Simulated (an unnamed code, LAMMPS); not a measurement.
**What do other settings change for Na+ TFSI- in propylene carbonate and ethylene carbonate at 330 K (114 atoms)?**

Density of this cell: 1.50 g/cm³. The cell holds 114 atoms: 2 N, 4 S, 29 O, 29 C, 12 F, 36 H and 2 Na. Its edges and angles: a = 11.218 Å, b = 11.218 Å, c = 11.218 Å, α = 90.0°, β = 90.0°, γ = 90.0°. 4 propylene carbonate, 3 ethylene carbonate, 2 Na+, 2 TFSI- placed at random, at 1.5 g/cm³; overlaps pushed apart, then 10 ps at 550 K with Joung-Cheatham ions (J. Phys. Chem. B 112, 9020 (2008)); MMFF94 bonds, angles, torsions, charges and radii (Halgren, J. Comput. Chem. 17, 490 (1996)) in harmonic and 12-6 forms; charges of ions scaled by 0.8. Snapshot after 30 ps at 330 K and fixed volume.

Geometry: as built.

Reference run: Kohn-Sham DFT, PBE+D4, PAW (set soft_2), plane waves (unnamed code), cutoff 420 eV, Γ point, fixed occupations.

```
r.m.s. force component                           : 1.229 eV/Å
pressure                                         : 1.776 GPa
gap (highest filled to lowest empty level) : 4.849 eV
SCF cycles                                       : 11
time                                             : 8.1 s on 4 threads of AMD EPYC 9R45, shared host
```

Variants, in no order:
A. functional r2SCAN+D4 (500 eV)
B. k-mesh 2×2×2
C. basis.ecutwfc = "550 eV" and scf.convergence.dr2_threshold = 1e-11
D. own harder PAW set (1050 eV)

**Question.** Rank the variants by how far their forces lie from the reference's, least first.

B, C, D, A.

```
                                                              variant  Δ force, r.m.s. (meV/Å)  share of r.m.s. force (%)
                                                      B. k-mesh 2×2×2                    0.788                     0.0641
C. basis.ecutwfc = "550 eV" and scf.convergence.dr2_threshold = 1e-11                     4.11                      0.335
                                      D. own harder PAW set (1050 eV)                     13.5                       1.10
                                     A. functional r2SCAN+D4 (500 eV)                      246                       20.0
```

[Logs are printed without paths, hosts, clocks, repeated set-up lines and the standing remarks that a program may print on its own settings, such as how far it seeks lower states.]

[Hosts, paths, dates, database ids (printed as entryN), source tags and the programs' standing remarks are cut or masked in the printed files.]

[The MMFF94 radii named for the starting cell were scaled by 0.96; in molecules described by MMFF94, hydrogen bound to N, O or S took a small fixed 12-6 site in their place.]
